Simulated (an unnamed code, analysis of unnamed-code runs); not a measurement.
**The vacancy V_F (site 2) in SrMgF4 (Cmc2_1) at charge 0**

Aim: the structure, spin and electronic states of V_F (site 2) in SrMgF4 (Cmc2_1) with charge 0. The model is a cell of 216 host atoms with 1 F taken out.

Calculated with the unnamed code; plane-wave PAW DFT, PBEsol; relaxation and single points of a defect supercell.

**1. The structure**

The cell holds 215 atoms: 36 Sr, 36 Mg and 143 F. Its edges and angles: a = 11.789 Å, b = 16.816 Å, c = 15.006 Å, α = 90.0°, β = 105.2°, γ = 90.0°. It derives from SrMgF4 (space group Cmc2_1). Nearest the centre at fractional (0.280, 0.397, 0.339): Mg4 at 1.96 Å, Sr97 at 2.48 Å, Sr26 at 2.48 Å, F10 at 2.75 Å, F30 at 2.78 Å, F104 at 2.79 Å, F32 at 2.79 Å, F83 at 2.85 Å.

Known beforehand: the electronic dielectric constant, (2.24, 2.16, 2.21), and the static one, (7.57, 17.43, 8.17), computed on the host (DFPT, PBEsol).

The cell's shortest repeat is 11.8 Å.

The total moment is held at 1 μB.

**2. Geometry, PBEsol**

Each atom starts 0.08 Å or so off its site in a random direction. Forces are taken at the zone centre alone. The electron count is odd, so at least one spin is unpaired; this run locks the moment at 1 μB.

Input file q0_M1.relax_smeared/input.yaml:

```yaml
crystal:
  lattice:
    - [3.92954241, 0.0, 0.0]
    - [0.0, 0.0, -5.60544455]
    - [-1.96477121, 7.24099397, 0.0]
  atoms:
    - { symbol: Sr, position: [0.65978086, 0.96071769, 0.31956173] }
    - { symbol: Sr, position: [0.34021914, 0.46071769, 0.68043828] }
    - { symbol: Mg, position: [0.08398641, 0.40507463, 0.16797282] }
    - { symbol: Mg, position: [0.91601359, 0.90507463, 0.83202718] }
    - { symbol: F, position: [0.16138361, 0.69183168, 0.32276723] }
    - { symbol: F, position: [0.83861639, 0.19183168, 0.67723277] }
    - { symbol: F, position: [0.96475312, 0.56635698, 0.92950623] }
    - { symbol: F, position: [0.03524688, 0.06635698, 0.07049377] }
    - { symbol: F, position: [0.20213449, 0.21277223, 0.40426898] }
    - { symbol: F, position: [0.79786551, 0.71277223, 0.59573102] }
    - { symbol: F, position: [0.58582845, 0.38026579, 0.17165689] }
    - { symbol: F, position: [0.41417155, 0.88026579, 0.82834311] }
  supercell: [3, 3, 2]
  defects: [{ vacancy: 29 }]
basis:
  ecutwfc: 420
  xc_grid: 2
hamiltonian:
  xc: pbesol
kpoints:
  mp_grid: { grid: [1, 1, 1] }
magnetization:
  spin_polarized: true
  initial_magnetization: 1
  spin_locking: { lock_magnetization: hard }
scf:
  occupations: { method: fermi_dirac, width: 0.01 }
  max_iter: 100
output:
  forces: true
  charged_corrections: { epsilon: [2.24, 2.16, 2.21], static_epsilon: [7.57, 17.43, 8.17] }
relax:
  f_tol: 0.01
  max_steps: 80
  random_displacement: { amplitude: 0.08, seed: 7 }
checkpoint:
  write: "../q0_M1.relax_smeared.run"
  compress: false
  write_wavefunctions: true
  write_every: 100000
```

Run with:

```
dft run input.yaml --threads 12 --pin off --max-ram 56524MiB --backend cuda --events-out ev --progress --plain --runs-dir out
```

Numbers of over 12 decimals in the logs are rounded to 6 here.

The log of the run:

```text
[... repeated set-up lines and file paths are left out, and long positions are rounded to six places ...]
Engine: dft, aarch64-unknown-linux-gnu
Pseudopotentials: kind: paw
Pseudopotential: Sr, paw, valence charge 10, recommended cutoff 420 eV (normal), Sr.paw
Pseudopotential: Mg, paw, valence charge 10, recommended cutoff 420 eV (normal), Mg.paw
Pseudopotential: F, paw, valence charge 7, recommended cutoff 420 eV (normal), F.paw
Functional definition: PBEsol
  exchange = pbesol_x
  correlation = pbesol_c
[...]
Crystal: 215 atoms, lattice volume = 2870.931 Å³
Basis set: ecut = 420 eV, 56191 PW (Γ), exchange–correlation on 160×240×216 points (8 copies of the dense FFT grid, shifted against one another)
Bands: 1076, of which v1, the nominal top of the filled ones, is band 861 counted from 1 (860 counted from 0)
Symmetry: 1 space group operations
k-points: 1
Non-local potential: Sr, projectors of the file, l = 0: 3, l = 1: 2, l = 2: 2
Non-local potential: Mg, projectors of the file, l = 0: 3, l = 1: 2, l = 2: 1
Non-local potential: F, projectors of the file, l = 0: 2, l = 1: 2, l = 2: 1
PAW form: soft (Blöchl's): semilocal exchange-correlation on the pseudo side does not see the compensation charge
PAW frozen core: Sr, regenerated for the run's functional, and the local potential with it (the file was generated under x = pbe(κ = 0.804, μ = 0.219515), c = pbe(β = 0.066725))
PAW frozen core: Mg, regenerated for the run's functional, and the local potential with it (the file was generated under x = pbe(κ = 0.804, μ = 0.219515), c = pbe(β = 0.066725))
PAW frozen core: F, regenerated for the run's functional, and the local potential with it (the file was generated under x = pbe(κ = 0.804, μ = 0.219515), c = pbe(β = 0.066725))
PAW one-centre angular grid: Sr, 110 points (default); XC on 64 Gauss nodes
PAW one-centre angular grid: Mg, 110 points (default); XC on 64 Gauss nodes
PAW one-centre angular grid: F, 110 points (default); XC on 64 Gauss nodes
Initial density: superposition of atomic densities (chi_scale 0.1, normalization cell, long waves kept (reshape's long-wave potential 0.36 eV rms))
Starting moments: Σ|m| = 1 μB on 215 of 215 sites
Initial wavefunctions: pseudopotential atomic-orbital guess
[...]
Functional: x = pbesol(κ = 0.804, μ = 0.123457), c = pbesol(β = 0.046)
SCF iter   1: F=—  HF=-309550.894015 eV  |F-HF|=—  |Δ(HF+E_count)|=         —  Δρ=6.43e-2 (↑6.43e-2 ↓6.42e-2)  dr2=4.18e2  dr2_m=6.58e-2  M=1.000 μB ∫|m|=1.083 μB  β_m=0.30  ethr=3.10e-3  ⟨swp⟩=7.0  Hψ=10078  notcnv=0  defer=337
preconditioner: auto → Resta (q_TF=auto, 2.505 Å⁻¹)  ε∞=3.9  [insulator: Δε(μ)=1.476 eV  Ē_g=15.121 eV  σ=0.010 eV  W_gap=1.00  n_scr=766 (ndim 8)  ℏωp=25.6 eV  f_vac=0.001  D(μ)=0.00/eV (n_scr^D=0)  ε∞_Penn≈3.9]
spin=Collinear: Resta preconditioning applied to the charge; magnetization (m = ρ↑ − ρ↓) channel mixes plain (no charge-response kernel on spin).
SCF iter   2: F=—  HF=-309453.475885 eV  |F-HF|=—  |Δ(HF+E_count)|=    9.74e1  Δρ=2.85e-2 (↑2.84e-2 ↓2.85e-2)  dr2=1.17e2  dr2_m=3.74e-2  M=1.000 μB ∫|m|=1.061 μB  β_m=0.42  ethr=3.10e-3  ⟨swp⟩=3.0  Hψ=4122  notcnv=0  defer=418
[...]
SCF iter  11: F=-309409.170725 eV  HF=-309409.170725 eV  |F-HF|=2.43e-8  |Δ(HF+E_count)|=   1.04e-5  Δρ=3.33e-6 (↑3.28e-6 ↓3.33e-6)  dr2=1.03e-6  dr2_m=2.83e-10  M=1.000 μB ∫|m|=1.017 μB  ethr=1.45e-10  ⟨swp⟩=4.0  Hψ=6783  notcnv=0
SCF 1 converged in 11 iterations: F = -309409.170725 eV  dr2 = 1.03e-6
  greatest PAW one-centre occupation: 1.000 electrons in one spin orbital (limit 2), on the Mg atom at site 49 (counted from 0), in its partial waves of l = 0
relax step   1: F+E_penalty+E_count = -309409.17072502 eV  Δ(F+E_penalty+E_count) = +0.000e0 eV  max|allowed force component| = 1.667e0 eV/Å  Δτ_max = 0.0000 Å  (11 SCF iters, dr2 threshold 2.50e-6 eV, accepted)
[... the SCF cycles and remarks between the steps are left out from here to the last step ...]
relax step   2: F+E_penalty+E_count = -309412.05030037 eV  Δ(F+E_penalty+E_count) = -2.880e0 eV  max|allowed force component| = 1.131e0 eV/Å  Δτ_max = 0.1913 Å  (7 SCF iters, dr2 threshold 1.00e-4 eV, accepted)
relax step   3: F+E_penalty+E_count = -309414.08738190 eV  Δ(F+E_penalty+E_count) = -2.037e0 eV  max|allowed force component| = 1.413e-1 eV/Å  Δτ_max = 0.2000 Å  (7 SCF iters, dr2 threshold 8.00e-5 eV, accepted)
relax step   4: F+E_penalty+E_count = -309414.11816537 eV  Δ(F+E_penalty+E_count) = -3.078e-2 eV  max|allowed force component| = 4.954e-2 eV/Å  Δτ_max = 0.0505 Å  (7 SCF iters, dr2 threshold 1.25e-6 eV, accepted)
relax step   5: F+E_penalty+E_count = -309414.11735823 eV  Δ(F+E_penalty+E_count) = +8.071e-4 eV  max|allowed force component| = 6.001e-2 eV/Å  Δτ_max = 0.0519 Å  (8 SCF iters, dr2 threshold 1.53e-7 eV, rejected (line search))
relax step   6: F+E_penalty+E_count = -309414.12104294 eV  Δ(F+E_penalty+E_count) = -2.878e-3 eV  max|allowed force component| = 2.262e-2 eV/Å  Δτ_max = 0.0217 Å  (7 SCF iters, accepted)
[...]
SCF 7 converged in 6 iterations: F = -309414.122050 eV  dr2 = 8.17e-8
relax step   7: F+E_penalty+E_count = -309414.12205023 eV  Δ(F+E_penalty+E_count) = -1.007e-3 eV  max|allowed force component| = 6.258e-3 eV/Å  Δτ_max = 0.0089 Å  (6 SCF iters, accepted)
[...]
SCF converged after 6 iterations
[...]
- { symbol: Mg, position: [0.695259, 0.135049, 0.584569] }
    - { symbol: Mg, position: [0.971891, 0.301456, 0.916366] }
    - { symbol: F, position: [0.721003, 0.230580, 0.662092] }
    - { symbol: F, position: [0.945582, 0.063556, 0.837674] }
    - { symbol: F, position: [0.987981, 0.188166, 0.964561] }
    - { symbol: F, position: [0.679322, 0.022150, 0.535568] }
    - { symbol: F, position: [0.732890, 0.070720, 0.702596] }
    - { symbol: F, position: [0.934589, 0.237814, 0.798282] }
    - { symbol: F, position: [0.863186, 0.126303, 0.588868] }
    - { symbol: F, position: [0.804754, 0.293181, 0.913787] }
    - { symbol: Sr, position: [0.886229, 0.653435, 0.158935] }
    - { symbol: Sr, position: [0.781528, 0.485240, 0.343637] }
    - { symbol: Mg, position: [0.695236, 0.468567, 0.084836] }
    - { symbol: Mg, position: [0.971823, 0.635356, 0.416328] }
    - { symbol: F, position: [0.720212, 0.565085, 0.159544] }
    - { symbol: F, position: [0.947888, 0.396659, 0.337106] }
    - { symbol: F, position: [0.990390, 0.521709, 0.464217] }
    - { symbol: F, position: [0.678432, 0.356194, 0.035765] }
    - { symbol: F, position: [0.734823, 0.405071, 0.203597] }
    - { symbol: F, position: [0.929638, 0.571415, 0.297899] }
    - { symbol: F, position: [0.863804, 0.460414, 0.089245] }
    - { symbol: F, position: [0.806332, 0.625370, 0.418184] }
    - { symbol: Sr, position: [0.886814, 0.653062, 0.659448] }
    - { symbol: Sr, position: [0.780492, 0.487064, 0.839968] }
    - { symbol: Mg, position: [0.694639, 0.468332, 0.584199] }
    - { symbol: Mg, position: [0.972419, 0.635080, 0.916474] }
    - { symbol: F, position: [0.720847, 0.563742, 0.661984] }
    - { symbol: F, position: [0.947334, 0.397273, 0.839721] }
    - { symbol: F, position: [0.985847, 0.522316, 0.965446] }
    - { symbol: F, position: [0.679771, 0.355676, 0.535273] }
    - { symbol: F, position: [0.735409, 0.404110, 0.702212] }
    - { symbol: F, position: [0.933674, 0.571024, 0.798220] }
    - { symbol: F, position: [0.861721, 0.461291, 0.584427] }
    - { symbol: F, position: [0.804664, 0.627417, 0.913606] }
    - { symbol: Sr, position: [0.886597, 0.986609, 0.159726] }
    - { symbol: Sr, position: [0.779931, 0.821254, 0.339128] }
    - { symbol: Mg, position: [0.694916, 0.801805, 0.083904] }
    - { symbol: Mg, position: [0.972501, 0.968544, 0.416359] }
    - { symbol: F, position: [0.720970, 0.896690, 0.162690] }
    - { symbol: F, position: [0.945295, 0.730946, 0.339275] }
    - { symbol: F, position: [0.988018, 0.855734, 0.465202] }
    - { symbol: F, position: [0.678956, 0.689338, 0.034607] }
    - { symbol: F, position: [0.733831, 0.737416, 0.201680] }
    - { symbol: F, position: [0.933827, 0.904459, 0.298125] }
    - { symbol: F, position: [0.862244, 0.793944, 0.085806] }
    - { symbol: F, position: [0.804590, 0.960857, 0.413055] }
    - { symbol: Sr, position: [0.887213, 0.987436, 0.661297] }
    - { symbol: Sr, position: [0.780326, 0.819974, 0.840711] }
    - { symbol: Mg, position: [0.695213, 0.801587, 0.584242] }
    - { symbol: Mg, position: [0.972339, 0.968306, 0.915952] }
    - { symbol: F, position: [0.721144, 0.897174, 0.661495] }
    - { symbol: F, position: [0.947437, 0.730814, 0.839568] }
    - { symbol: F, position: [0.989923, 0.855704, 0.965244] }
    - { symbol: F, position: [0.677289, 0.688469, 0.535852] }
    - { symbol: F, position: [0.734949, 0.737498, 0.702489] }
    - { symbol: F, position: [0.931952, 0.903892, 0.798233] }
    - { symbol: F, position: [0.862176, 0.792380, 0.585612] }
    - { symbol: F, position: [0.805464, 0.960200, 0.915247] }
```

The job ended after 20 s (1 × NVIDIA GB200 with 12 threads of Arm Neoverse V2, shared host; peak memory 4.7 GiB; 51 s of CPU time).

The steps of the relaxation:

| step | energy less that of the first step (eV) | largest force component (eV/Å) |
| --- | --- | --- |
| 1 | 0.0000 | 1.6671 |
| 3 | -4.9167 | 0.1413 |
| 5 | -4.9466 | 0.0600 |
| 7 | -4.9513 | 0.0063 |

Relaxation step 5 was tried and not accepted.

The atoms that moved most (Å, from the sites as typed, ahead of the random displacement, the mean shift of all atoms taken out):

| atom | dx | dy | dz | length |
| --- | --- | --- | --- | --- |
| Sr1 | -0.001 | -0.131 | 0.078 | 0.152 |
| F34 | 0.000 | -0.088 | 0.026 | 0.092 |
| F104 | -0.071 | 0.007 | 0.008 | 0.072 |
| F24 | -0.001 | 0.072 | 0.002 | 0.072 |
| F32 | 0.071 | 0.006 | 0.008 | 0.072 |
| F115 | 0.004 | 0.052 | 0.044 | 0.068 |
| F155 | 0.000 | -0.034 | -0.053 | 0.063 |
| F12 | -0.006 | 0.042 | 0.045 | 0.062 |

The largest force component ends at 0.0063 eV/Å, within the tolerance of 0.01 eV/Å. The energy fell by 4.95 eV, counted from the randomly displaced start.

Neighbours of the ideal centre at the end:

| atom | distance (Å) |
| --- | --- |
| Mg4 | 1.954 |
| Sr26 | 2.520 |
| Sr97 | 2.525 |
| F10 | 2.716 |
| F32 | 2.731 |
| F104 | 2.734 |
| F30 | 2.787 |
| F83 | 2.894 |
| F12 | 2.895 |

**3. Single point**

This run also reports how far each state near the gap is spread, and the spin density at the nuclei.

Input file q0_M1.point/input.yaml:

```yaml
crystal:
  checkpoint: "../q0_M1.relax_smeared.run"
  host: checkpoint
basis:
  ecutwfc: 420
  xc_grid: 2
hamiltonian:
  xc: pbesol
kpoints:
  mp_grid: { grid: [1, 1, 1] }
magnetization:
  spin_polarized: true
  initial_magnetization: 1
  spin_locking: { lock_magnetization: hard }
scf:
  occupations: { method: fermi_dirac, width: 0.01 }
  max_iter: 100
output:
  forces: true
  eigenvalues: true
  charged_corrections:
    epsilon: [2.24, 2.16, 2.21]
    static_epsilon: [7.57, 17.43, 8.17]
    defect_position: [0.279539, 0.397277, 0.338616]
  eigenstates: { localisation: true }
  populations: true
  efg: {}
  band_densities: [{ bands: [v1, v1] }, { bands: [c1, c1] }]
  write_density: true
  write_potential: true
  volumetric_format: npy
  elf: true
checkpoint:
  read: "../q0_M1.relax_smeared.run"
  write: "../q0_M1.point.run"
  compress: false
  write_wavefunctions: false
  write_every: 100000
```

The log of the run:

```text
crystal.checkpoint: the structure is that of <dir>, a `relax` run, at its step 7: its result, under pbesol at a charge of 0 e; 215 atoms read, 0 with a starting moment; crystal.structure_sha256 for th [...]
Sr: output.efg is read without spin–orbit coupling, which moves field gradients at and beside such atoms by some per cent and up to a factor of two; PAW files take it under magnetization.noncollinear  [...]
[...]
Crystal: 215 atoms, lattice volume = 2870.931 Å³
[...]
SCF iter   1: F=—  HF=-309414.122050 eV  |F-HF|=—  |Δ(HF+E_count)|=         —  Δρ=8.79e-7 (↑8.75e-7 ↓8.79e-7)  dr2=8.15e-8  dr2_m=4.95e-11  M=1.000 μB ∫|m|=1.016 μB  β_m=0.30  ethr=1.50e-11  ⟨swp⟩=5.0 [...]
[...]
SCF iter   2: F=-309414.122050 eV  HF=-309414.122050 eV  |F-HF|=2.60e-8  |Δ(HF+E_count)|=   1.58e-8  Δρ=6.03e-7 (↑6.01e-7 ↓6.03e-7)  dr2=4.67e-8  dr2_m=2.99e-11  M=1.000 μB ∫|m|=1.016 μB  ethr=4.74e-1 [...]
SCF 1 converged in 2 iterations: F = -309414.122050 eV  dr2 = 4.67e-8
[...]
SCF converged after 2 iterations
[...]
spilling = 0.006502 (of n_electrons = 1721.000000)
--- Band densities, each state counted as filled ---
[...]
```

Elapsed: 18 s, on 1 × NVIDIA GB200 with 12 threads; peak memory 3.8 GiB.

From eigenstates.tsv, first k-point; energies on the run's zero. The participation number counts the atoms that a state is spread over, of 215; bands count from 0.

| spin | band | energy (eV) | occupation | participation | largest share on | share |
| --- | --- | --- | --- | --- | --- | --- |
| down | 854 | 2.859 | 1.00 | 67.0 | F143 | 0.05 |
| down | 855 | 2.862 | 1.00 | 62.8 | F208 | 0.04 |
| down | 856 | 2.868 | 1.00 | 60.4 | F172 | 0.05 |
| down | 857 | 2.884 | 1.00 | 69.3 | F59 | 0.05 |
| down | 858 | 2.891 | 1.00 | 84.5 | F166 | 0.03 |
| down | 859 | 2.913 | 1.00 | 92.8 | F148 | 0.03 |
| down | 860 | 9.541 | 0.00 | 42.7 | Mg4 | 0.10 |
| down | 861 | 10.101 | 0.00 | 41.6 | Mg4 | 0.11 |
| down | 862 | 10.576 | 0.00 | 151.4 | F11 | 0.01 |
| down | 863 | 10.675 | 0.00 | 100.0 | F175 | 0.02 |
| down | 864 | 10.792 | 0.00 | 103.0 | F190 | 0.02 |
| up | 855 | 2.862 | 1.00 | 61.5 | F208 | 0.04 |
| up | 856 | 2.868 | 1.00 | 59.8 | F172 | 0.05 |
| up | 857 | 2.883 | 1.00 | 66.9 | F59 | 0.05 |
| up | 858 | 2.890 | 1.00 | 84.3 | F166 | 0.03 |
| up | 859 | 2.912 | 1.00 | 92.8 | F148 | 0.03 |
| up | 860 | 8.474 | 1.00 | 7.8 | Mg4 | 0.29 |
| up | 861 | 9.851 | 0.00 | 187.8 | Mg4 | 0.01 |
| up | 862 | 10.566 | 0.00 | 150.0 | F11 | 0.01 |
| up | 863 | 10.647 | 0.00 | 107.6 | F175 | 0.02 |
| up | 864 | 10.712 | 0.00 | 105.9 | Sr97 | 0.02 |
| up | 865 | 11.084 | 0.00 | 65.0 | Sr97 | 0.07 |

Under PBEsol at the zone centre alone, the highest filled state is spin up, spread over 8 of 215 atoms, and the lowest empty one, 1.07 eV above it, is spin down, spread over 43 of 215 atoms.

The atoms' spheres hold 0.16 of the 1 μB, none over 0.03 μB.

Contact couplings A = (2/3) μ0 ge μB gN μN ρs / (2S h), for each element's most abundant magnetic isotope:

| atom | isotope | distance from the centre (Å) | contact spin density (e/Å³) | A (MHz) |
| --- | --- | --- | --- | --- |
| F115 | 19F | 3.00 | 0.441 | 274.9 |
| F12 | 19F | 2.90 | 0.431 | 269.0 |
| F83 | 19F | 2.89 | 0.431 | 268.8 |
| F10 | 19F | 2.72 | 0.372 | 231.8 |
| F30 | 19F | 2.79 | 0.338 | 210.7 |
| F32 | 19F | 2.73 | 0.215 | 134.0 |
| F104 | 19F | 2.73 | 0.215 | 133.8 |
| Sr26 | 87Sr | 2.52 | 2.48 | -71.5 |
| Sr97 | 87Sr | 2.53 | 2.47 | -71.1 |
| Mg4 | 25Mg | 1.95 | 1.73 | -70.1 |

From the caveats of place-levels on the PBEsol run of this state at the zone centre alone, each cut to its opening words:

- charge 0 (1 μB): its only k-point is the zone centre, where a defect's energies can be off by tenths of an eV or more
- charge 0 (1 μB): its displacements don't fall off away from the defect: farther atoms stand 0.014 Å off the host's places

**4. Results**

| Item | Value |
| --- | --- |
| charge | 0 |
| total moment | 1.00 μB, locked in the input |
| energy gained in the first finished relaxation of this state as set up | 4.95 eV, from the randomly displaced start |
| largest displacement from the ideal sites | 0.15 Å |
| atoms nearest to the centre | Mg 1.95, Sr 2.52, Sr 2.53, F 2.72, F 2.73, F 2.73, F 2.79 Å |
| highest filled state at the first k-point | spin up, spread over 8 of 215 atoms |
| lowest empty state at the first k-point | 1.07 eV above it, spin down, spread over 43 of 215 atoms |
| largest contact hyperfine coupling | 275 MHz (19F, F115) |

What this shows: At charge 0 the cell relaxes by 4.95 eV from its start (a figure that depends in part on that start) in its first finished relaxation; after the last one (PBEsol) atoms stand up to 0.15 Å from the ideal sites; at the first k-point the highest filled state is spread over 8 of 215 atoms and the lowest empty one lies 1.07 eV above it. place-levels (PBEsol) holds charge 0 at 1 μB. The energy fell by 4.951 eV from the randomly displaced start; against the sites as typed, Sr1 ends farthest off, by 0.15 Å, once the mean shift is taken out. What this leaves open: PBEsol makes the gap too small and tends to spread out bound carriers.

[Logs are printed without paths, hosts, clocks, repeated set-up lines and the standing remarks that a program may print on its own settings, such as how far it seeks lower states.]

[Hosts, paths, dates, database ids (printed as entryN), source tags and the programs' standing remarks are cut or masked in the printed files.]

[A defect's name tells the site on which it was built; relaxed atoms can leave that site.]

[For some hosts the program warned that the k-mesh of the response run may be too coarse for force constants and the static dielectric constant; such warnings are not shown here.]
